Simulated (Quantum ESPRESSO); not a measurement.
# BeSe (F-43m): phonons against volume, part 5 of 8

Aim: how the vibrations of BeSe shift with volume, and the expansion that follows.

Experimental results on record:
- bulk modulus 92 GPa near room temperature (given in “High-Throughput Prediction of Finite-Temperature Properties using the Quasi-Harmonic Approximation”, 2016, arXiv:1603.06924)

Quantum ESPRESSO 7.5; DFT PBE, scalar-relativistic, plane waves, GBRV ultrasoft pseudopotentials.

So far. Step 4 (Ground state at this cell): On a basis chosen for the relaxed cell the pressure is 0.029 GPa, small enough for phonons. Step 5 (Zone-centre response): The Born charges sum to zero within 0.0045 e; the rest is removed before use. Acoustic frequencies in this log differ from zero by the error of the sum rule, which ph.x does not impose.

The database entry behind the starting cell differs from later determinations by our own check (about 1.3 % short), so it need not match the best structure at ambient conditions.

## (6) Forces on a displaced cell

One atom (for the harmonic constants) or a pair of atoms (for the cubic ones) is moved by a few hundredths of an ångström; the forces on all atoms give a column of force constants. The threshold is tight because the forces are small.

System of this step: BeSe. Symmetry: Cm, No. 8, monoclinic system. Conventional cell: a = 12.689 Å, b = 7.326 Å, c = 7.326 Å, α = 90.00°, β = 125.26°, γ = 90.00°. Be has 4 Se at 2.24 to 2.26 Å nearest. Be has 4 Se at 2.23 to 2.24 Å nearest. Nearest to Be lie 4 Se at 2.24 Å. Be has 4 Se at 2.24 Å nearest. Farther neighbours and most contacts between anions are not listed.

Contents of disp-00002.in:

```
&control
   calculation = 'scf'
   prefix = 'x'
   outdir = './tmp'
   pseudo_dir = './pseudo'
   tprnfor = .true.
   disk_io = 'none'
/
&system
   ibrav = 0
   nat = 16
   ntyp = 2
   ecutwfc = 45.0
   ecutrho = 270.0
   occupations = 'fixed'
   nbnd = 42
/
&electrons
   conv_thr = 1.0d-11
   mixing_beta = 0.7
   electron_maxstep = 100
/
ATOMIC_SPECIES
 Be      9.0122  Be.upf
 Se     78.9710  Se.upf
CELL_PARAMETERS angstrom
     0.000000000    5.180434182    5.180434182
     5.180434182    0.000000000    5.180434182
     5.180434182    5.180434182    0.000000000
ATOMIC_POSITIONS crystal
 Be     0.000000000   0.000000000   0.000000000
 Be     0.500000000   0.000000000   0.000000000
 Be     0.000000000   0.500000000   0.000000000
 Be     0.500000000   0.500000000   0.000000000
 Be     0.000000000   0.000000000   0.500000000
 Be     0.500000000   0.000000000   0.500000000
 Be     0.000000000   0.500000000   0.500000000
 Be     0.500000000   0.500000000   0.500000000
 Se     0.127729913   0.125000000   0.125000000
 Se     0.625000000   0.125000000   0.125000000
 Se     0.125000000   0.625000000   0.125000000
 Se     0.625000000   0.625000000   0.125000000
 Se     0.125000000   0.125000000   0.625000000
 Se     0.625000000   0.125000000   0.625000000
 Se     0.125000000   0.625000000   0.625000000
 Se     0.625000000   0.625000000   0.625000000
K_POINTS automatic
 3 3 3 0 0 0
```

Command:

```bash
OMP_NUM_THREADS=1 mpirun -n 4 pw.x -nk 4 -in disp-00002.in > disp-00002.out
```

What it wrote:

```text
[banner, memory and clock lines left out]
Program PWSCF v.7.5

     Message from routine setup:
     using ibrav=0 with symmetry is DISCOURAGED, use correct ibrav instead

     G-vector sticks info

     bravais-lattice index     =            0
     lattice parameter (alat)  =      13.8446  a.u.
     unit-cell volume          =    1876.3985 (a.u.)^3
     number of atoms/cell      =           16
     number of atomic types    =            2
     number of electrons       =        80.00
     number of Kohn-Sham states=           42
     kinetic-energy cutoff     =      45.0000  Ry
     charge density cutoff     =     270.0000  Ry
     scf convergence threshold =      1.0E-11
     mixing beta               =       0.7000
     number of iterations used =            8  plain     mixing
     Exchange-correlation= SLA  PW   PBE  PBE
                           (   1   4   3   4   0   0   0)

     celldm(1)=  13.844588  celldm(2)=   0.000000  celldm(3)=   0.000000
     celldm(4)=   0.000000  celldm(5)=   0.000000  celldm(6)=   0.000000

     crystal axes: (cart. coord. in units of alat)
               a(1) = (   0.000000   0.707107   0.707107 )
               a(2) = (   0.707107   0.000000   0.707107 )
               a(3) = (   0.707107   0.707107   0.000000 )

     reciprocal axes: (cart. coord. in units 2 pi/alat)
               b(1) = ( -0.707107  0.707107  0.707107 )
               b(2) = (  0.707107 -0.707107  0.707107 )
               b(3) = (  0.707107  0.707107 -0.707107 )

     PseudoPot. # 1 for Be read from file:
     ./pseudo/Be.upf
     Pseudo is Ultrasoft, Zval =  4.0
     Using radial grid of  769 points,  6 beta functions with:
                l(1) =   0
                l(2) =   0
                l(3) =   0
                l(4) =   1
                l(5) =   1
                l(6) =   2
     Q(r) pseudized with 10 coefficients,  rinner =    1.000   1.000   1.000
                                                       1.000   1.000

     PseudoPot. # 2 for Se read from file:
     ./pseudo/Se.upf
     Pseudo is Ultrasoft + core correction, Zval =  6.0
     Using radial grid of  877 points,  6 beta functions with:
                l(1) =   0
                l(2) =   0
                l(3) =   1
                l(4) =   1
                l(5) =   2
                l(6) =   2
     Q(r) pseudized with  8 coefficients,  rinner =    1.300   1.300   1.300
                                                       1.300   1.300

     atomic species   valence    mass     pseudopotential
     Be                4.00     9.01220     Be( 1.00)
     Se                6.00    78.97100     Se( 1.00)

      2 Sym. Ops. (no inversion) found

   Cartesian axes

     site n.     atom                  positions (alat units)
         1        Be     tau(   1) = (   0.0000000   0.0000000   0.0000000  )
         2        Be     tau(   2) = (   0.0000000   0.3535534   0.3535534  )
         3        Be     tau(   3) = (   0.3535534   0.0000000   0.3535534  )
         4        Be     tau(   4) = (   0.3535534   0.3535534   0.7071068  )
         5        Be     tau(   5) = (   0.3535534   0.3535534   0.0000000  )
         6        Be     tau(   6) = (   0.3535534   0.7071068   0.3535534  )
         7        Be     tau(   7) = (   0.7071068   0.3535534   0.3535534  )
         8        Be     tau(   8) = (   0.7071068   0.7071068   0.7071068  )
         9        Se     tau(   9) = (   0.1767767   0.1787070   0.1787070  )
        10        Se     tau(  10) = (   0.1767767   0.5303301   0.5303301  )
        11        Se     tau(  11) = (   0.5303301   0.1767767   0.5303301  )
        12        Se     tau(  12) = (   0.5303301   0.5303301   0.8838835  )
        13        Se     tau(  13) = (   0.5303301   0.5303301   0.1767767  )
        14        Se     tau(  14) = (   0.5303301   0.8838835   0.5303301  )
        15        Se     tau(  15) = (   0.8838835   0.5303301   0.5303301  )
        16        Se     tau(  16) = (   0.8838835   0.8838835   0.8838835  )

     number of k points=    10
                       cart. coord. in units 2pi/alat
        k(    1) = (   0.0000000   0.0000000   0.0000000), wk =   0.0740741
        k(    2) = (   0.2357023   0.2357023  -0.2357023), wk =   0.2962963
        k(    3) = (   0.4714045   0.0000000  -0.0000000), wk =   0.1481481
        k(    4) = (  -0.0000000  -0.4714045   0.4714045), wk =   0.1481481
        k(    5) = (  -0.2357023   0.2357023   0.2357023), wk =   0.1481481
        k(    6) = (   0.2357023   0.2357023   0.2357023), wk =   0.1481481
        k(    7) = (   0.0000000   0.4714045  -0.0000000), wk =   0.2962963
        k(    8) = (   0.0000000  -0.4714045  -0.4714045), wk =   0.1481481
        k(    9) = (  -0.4714045   0.0000000  -0.4714045), wk =   0.2962963
        k(   10) = (   0.4714045   0.0000000  -0.4714045), wk =   0.2962963

     Dense  grid:   140639 G-vectors     FFT dimensions: (  75,  75,  75)

     Smooth grid:    76513 G-vectors     FFT dimensions: (  60,  60,  60)

     Initial potential from superposition of free atoms

     starting charge      79.9982, renormalised to      80.0000
     Starting wfcs are   72 randomized atomic wfcs

     per-process dynamical memory:   134.2 Mb

     Self-consistent Calculation

     iteration #  1     ecut=    45.00 Ry     beta= 0.70
     Davidson diagonalization with overlap
     ethr =  1.00E-02,  avg # of iterations =  2.0

     Threshold (ethr) on eigenvalues was too large:
     Diagonalizing with lowered threshold

     Davidson diagonalization with overlap
     ethr =  2.90E-04,  avg # of iterations =  2.6

     total energy              =    -575.71112014 Ry
     estimated scf accuracy    <       0.24402074 Ry

     iteration #  2     ecut=    45.00 Ry     beta= 0.70
     Davidson diagonalization with overlap
     ethr =  3.05E-04,  avg # of iterations =  1.4

     total energy              =    -575.72524470 Ry
     estimated scf accuracy    <       0.01093650 Ry

     iteration #  3     ecut=    45.00 Ry     beta= 0.70
     Davidson diagonalization with overlap
     ethr =  1.37E-05,  avg # of iterations =  8.1

     total energy              =    -575.72653891 Ry
     estimated scf accuracy    <       0.00025246 Ry

     iteration #  4     ecut=    45.00 Ry     beta= 0.70
     Davidson diagonalization with overlap
     ethr =  3.16E-07,  avg # of iterations =  7.5

     total energy              =    -575.72683670 Ry
     estimated scf accuracy    <       0.00004315 Ry

     iteration #  5     ecut=    45.00 Ry     beta= 0.70
     Davidson diagonalization with overlap
     ethr =  5.39E-08,  avg # of iterations =  5.2

     total energy              =    -575.72685595 Ry
     estimated scf accuracy    <       0.00002854 Ry

     iteration #  6     ecut=    45.00 Ry     beta= 0.70
     Davidson diagonalization with overlap
     ethr =  3.57E-08,  avg # of iterations =  2.4

     total energy              =    -575.72686180 Ry
     estimated scf accuracy    <       0.00000120 Ry

     iteration #  7     ecut=    45.00 Ry     beta= 0.70
     Davidson diagonalization with overlap
     ethr =  1.49E-09,  avg # of iterations =  8.1

     total energy              =    -575.72686355 Ry
     estimated scf accuracy    <       0.00000008 Ry

     iteration #  8     ecut=    45.00 Ry     beta= 0.70
     Davidson diagonalization with overlap
     ethr =  1.00E-10,  avg # of iterations =  6.6

     total energy              =    -575.72686360 Ry
     estimated scf accuracy    <       0.00000007 Ry

     iteration #  9     ecut=    45.00 Ry     beta= 0.70
     Davidson diagonalization with overlap
     ethr =  8.58E-11,  avg # of iterations =  2.0

     total energy              =    -575.72686361 Ry
     estimated scf accuracy    <          7.2E-10 Ry

     iteration # 10     ecut=    45.00 Ry     beta= 0.70
     Davidson diagonalization with overlap
     ethr =  9.03E-13,  avg # of iterations = 10.0

     total energy              =    -575.72686361 Ry
     estimated scf accuracy    <          9.6E-10 Ry

     iteration # 11     ecut=    45.00 Ry     beta= 0.70
     Davidson diagonalization with overlap
     ethr =  9.03E-13,  avg # of iterations =  2.0

     total energy              =    -575.72686361 Ry
     estimated scf accuracy    <          4.1E-11 Ry

     iteration # 12     ecut=    45.00 Ry     beta= 0.70
     Davidson diagonalization with overlap
     ethr =  1.00E-13,  avg # of iterations =  5.6

     total energy              =    -575.72686361 Ry
     estimated scf accuracy    <          1.8E-11 Ry

     iteration # 13     ecut=    45.00 Ry     beta= 0.70
     Davidson diagonalization with overlap
     ethr =  1.00E-13,  avg # of iterations =  1.0

     End of self-consistent calculation

          k = 0.0000 0.0000 0.0000 (  9577 PWs)   bands (ev):

   -94.3960 -94.3808 -94.3806 -94.3806 -94.3804 -94.3804 -94.3798 -94.3647
    -8.4679  -7.1782  -7.1781  -7.1780  -7.1779  -6.7378  -6.7377  -6.7377
    -0.3770  -0.3734  -0.3733  -0.3696   0.2266   0.2309   0.2350   2.6089
     2.6156   2.6160   2.6160   2.6166   2.6232   4.1350   4.1478   4.1520
     4.1522   4.1522   4.1525   4.1569   4.1694   5.1897   5.1975   5.2057
     7.8653   7.8654

          k = 0.2357 0.2357-0.2357 (  9567 PWs)   bands (ev):

   -94.3960 -94.3808 -94.3806 -94.3806 -94.3804 -94.3804 -94.3798 -94.3647
    -8.2087  -7.5807  -7.0871  -7.0843  -7.0816  -6.8691  -6.8662  -6.8631
     0.0198   0.0250   0.0300   0.5352   0.5414   0.5476   0.7110   2.0728
     2.0806   2.0883   2.9146   2.9194   2.9237   3.0205   3.0283   3.0362
     3.2238   3.6588   3.6637   3.6689   4.3512   4.3646   4.8587   4.8718
     8.7140   8.7170

          k = 0.4714 0.0000-0.0000 (  9557 PWs)   bands (ev):

   -94.3960 -94.3808 -94.3806 -94.3806 -94.3804 -94.3804 -94.3798 -94.3647
    -8.1222  -7.2822  -7.2281  -7.2220  -7.2220  -7.2158  -6.7133  -6.7132
     0.3583   0.3666   0.3666   0.3745   0.6132   0.6132   1.2595   1.8693
     1.8696   2.1356   2.1356   2.7664   2.7791   2.7792   2.7916   3.0712
     3.0716   3.4955   4.0889   4.0966   4.0971   4.1043   4.2705   4.2705
     8.4607   9.4812

          k =-0.0000-0.4714 0.4714 (  9571 PWs)   bands (ev):

   -94.3960 -94.3808 -94.3806 -94.3806 -94.3804 -94.3804 -94.3798 -94.3647
[...]
9.6277   9.6290

          k =-0.2357 0.2357 0.2357 (  9567 PWs)   bands (ev):

[...]
8.7154   8.7178

          k = 0.2357 0.2357 0.2357 (  9567 PWs)   bands (ev):

[...]
8.7130   8.7141

          k = 0.0000 0.4714-0.0000 (  9557 PWs)   bands (ev):

[...]
8.4607   9.4813

          k = 0.0000-0.4714-0.4714 (  9571 PWs)   bands (ev):

[...]
9.6282   9.6295

          k =-0.4714 0.0000-0.4714 (  9571 PWs)   bands (ev):

[...]
0.4447   0.4505   0.6834   0.8312   0.8395   1.2276   1.4841   1.4918
     1.7933   1.7979   2.0175   2.2473   2.2564   2.8656   2.8703   3.3081
     3.3175   3.3454   3.3963   3.7061   3.7140   3.7208   3.7313   4.7305
     9.6237   9.6287

          k = 0.4714 0.0000-0.4714 (  9571 PWs)   bands (ev):

   -94.3960 -94.3808 -94.3806 -94.3806 -94.3804 -94.3804 -94.3798 -94.3647
    -7.8200  -7.6134  -7.6058  -7.1263  -7.1219  -6.8371  -6.8355  -6.8338
     0.4486   0.4541   0.6792   0.8364   0.8450   1.2256   1.4821   1.4900
     1.7865   1.7912   2.0111   2.2484   2.2575   2.8688   2.8736   3.3004
     3.3099   3.3525   3.3948   3.7018   3.7086   3.7259   3.7398   4.7413
     9.6274   9.6321

     highest occupied, lowest unoccupied level (ev):     5.2057    7.8653

!    total energy              =    -575.72686361 Ry
     estimated scf accuracy    <          7.4E-12 Ry

     The total energy is the sum of the following terms:
     one-electron contribution =    -133.74908183 Ry
     hartree contribution      =      62.72922912 Ry
     xc contribution           =    -278.42281491 Ry
     ewald contribution        =    -226.28419600 Ry

     convergence has been achieved in  13 iterations

     Forces acting on atoms (cartesian axes, Ry/au):

     atom    1 type  1   force =     0.00116280    0.00156525    0.00156525
     atom    2 type  1   force =    -0.00130307    0.00168307    0.00168307
     atom    3 type  1   force =    -0.00001182    0.00039935    0.00038533
     atom    4 type  1   force =    -0.00000051   -0.00002059   -0.00002543
     atom    5 type  1   force =    -0.00001182    0.00038533    0.00039935
     atom    6 type  1   force =    -0.00000051   -0.00002543   -0.00002059
     atom    7 type  1   force =    -0.00002154   -0.00000374   -0.00000374
     atom    8 type  1   force =     0.00001729   -0.00000343   -0.00000343
     atom    9 type  2   force =     0.00016201   -0.00549448   -0.00549448
     atom   10 type  2   force =    -0.00000351    0.00093911    0.00093911
     atom   11 type  2   force =     0.00050272   -0.00012433    0.00043980
     atom   12 type  2   force =    -0.00049725    0.00043789   -0.00012334
     atom   13 type  2   force =     0.00050272    0.00043980   -0.00012433
     atom   14 type  2   force =    -0.00049725   -0.00012334    0.00043789
     atom   15 type  2   force =    -0.00000002   -0.00006112   -0.00006112
     atom   16 type  2   force =    -0.00000025    0.00000667    0.00000667

     Total force =     0.008845     Total SCF correction =     0.000001
     Message from routine punch:
     Nothing written, as per user request (disk_io='none')
```

The job ended after 60 s (4 MPI ranks of Arm Neoverse V2, shared host; 4 min of CPU time).

Numbers from this step:

```yaml
gap_on_the_k_mesh: 2.660 eV
```

Force by atom:

| atom | x (eV/Å) | y (eV/Å) | z (eV/Å) | size |
| --- | --- | --- | --- | --- |
| Be1 | 0.030 | 0.040 | 0.040 | 0.064 |
| Be2 | -0.034 | 0.043 | 0.043 | 0.070 |
| Be3 | 0.000 | 0.010 | 0.010 | 0.014 |
| Be4 | 0.000 | -0.001 | -0.001 | 0.001 |
| Be5 | 0.000 | 0.010 | 0.010 | 0.014 |
| Be6 | 0.000 | -0.001 | -0.001 | 0.001 |
| Be7 | -0.001 | 0.000 | 0.000 | 0.001 |
| Be8 | 0.000 | 0.000 | 0.000 | 0.000 |
| Se9 | 0.004 | -0.141 | -0.141 | 0.200 |
| Se10 | 0.000 | 0.024 | 0.024 | 0.034 |
| Se11 | 0.013 | -0.003 | 0.011 | 0.017 |
| Se12 | -0.013 | 0.011 | -0.003 | 0.017 |
| Se13 | 0.013 | 0.011 | -0.003 | 0.017 |
| Se14 | -0.013 | -0.003 | 0.011 | 0.017 |
| Se15 | 0.000 | -0.002 | -0.002 | 0.002 |
| Se16 | 0.000 | 0.000 | 0.000 | 0.000 |

At this level the gap is 2.66 eV on the k-mesh of the self-consistent run, which can miss the band edges.

## (7) Forces on a displaced cell

One atom (for the harmonic constants) or a pair of atoms (for the cubic ones) is moved by a few hundredths of an ångström; the forces on all atoms give a column of force constants. The threshold is tight because the forces are small.

disp-00001.in, as its differences from disp-00002.in of step 6:

```diff
@@ -30,3 +30,3 @@
 ATOMIC_POSITIONS crystal
- Be     0.000000000   0.000000000   0.000000000
+ Be     0.002729913   0.000000000   0.000000000
  Be     0.500000000   0.000000000   0.000000000
@@ -38,3 +38,3 @@
  Be     0.500000000   0.500000000   0.500000000
- Se     0.127729913   0.125000000   0.125000000
+ Se     0.125000000   0.125000000   0.125000000
  Se     0.625000000   0.125000000   0.125000000
```

Command:

```bash
OMP_NUM_THREADS=1 mpirun -n 4 pw.x -nk 4 -in disp-00001.in > disp-00001.out
```

What it wrote:

```text
[banner, memory and clock lines left out]
Program PWSCF v.7.5

     Message from routine setup:
     using ibrav=0 with symmetry is DISCOURAGED, use correct ibrav instead

     G-vector sticks info

     bravais-lattice index     =            0
     lattice parameter (alat)  =      13.8446  a.u.
     unit-cell volume          =    1876.3985 (a.u.)^3
     number of atoms/cell      =           16
     number of atomic types    =            2
     number of electrons       =        80.00
[...]
atom    1 type  1   force =    -0.00017416   -0.00433374   -0.00433374
     atom    2 type  1   force =     0.00000851    0.00060618    0.00060618
     atom    3 type  1   force =     0.00029035   -0.00047084    0.00031723
[...]
atom   15 type  2   force =    -0.00001756   -0.00000500   -0.00000500
     atom   16 type  2   force =     0.00001622   -0.00000541   -0.00000541

     Total force =     0.007362     Total SCF correction =     0.000003
     Message from routine punch:
     Nothing written, as per user request (disk_io='none')
[key lines of the parts left out:]
!    total energy              =    -575.72689477 Ry
convergence has been achieved in  13 iterations
```

The job ended after 63 s (4 MPI ranks).

[end of part 5 of 8]

[Logs are printed without paths, hosts, clocks, repeated set-up lines and the standing remarks that a program may print on its own settings, such as how far it seeks lower states.]

[Hosts, paths, dates, database ids (printed as entryN), source tags and the programs' standing remarks are cut or masked in the printed files.]

[A step with changed settings may run another functional than the one named; its input shows which.]

[Of the runs on displaced cells, only some may be shown.]
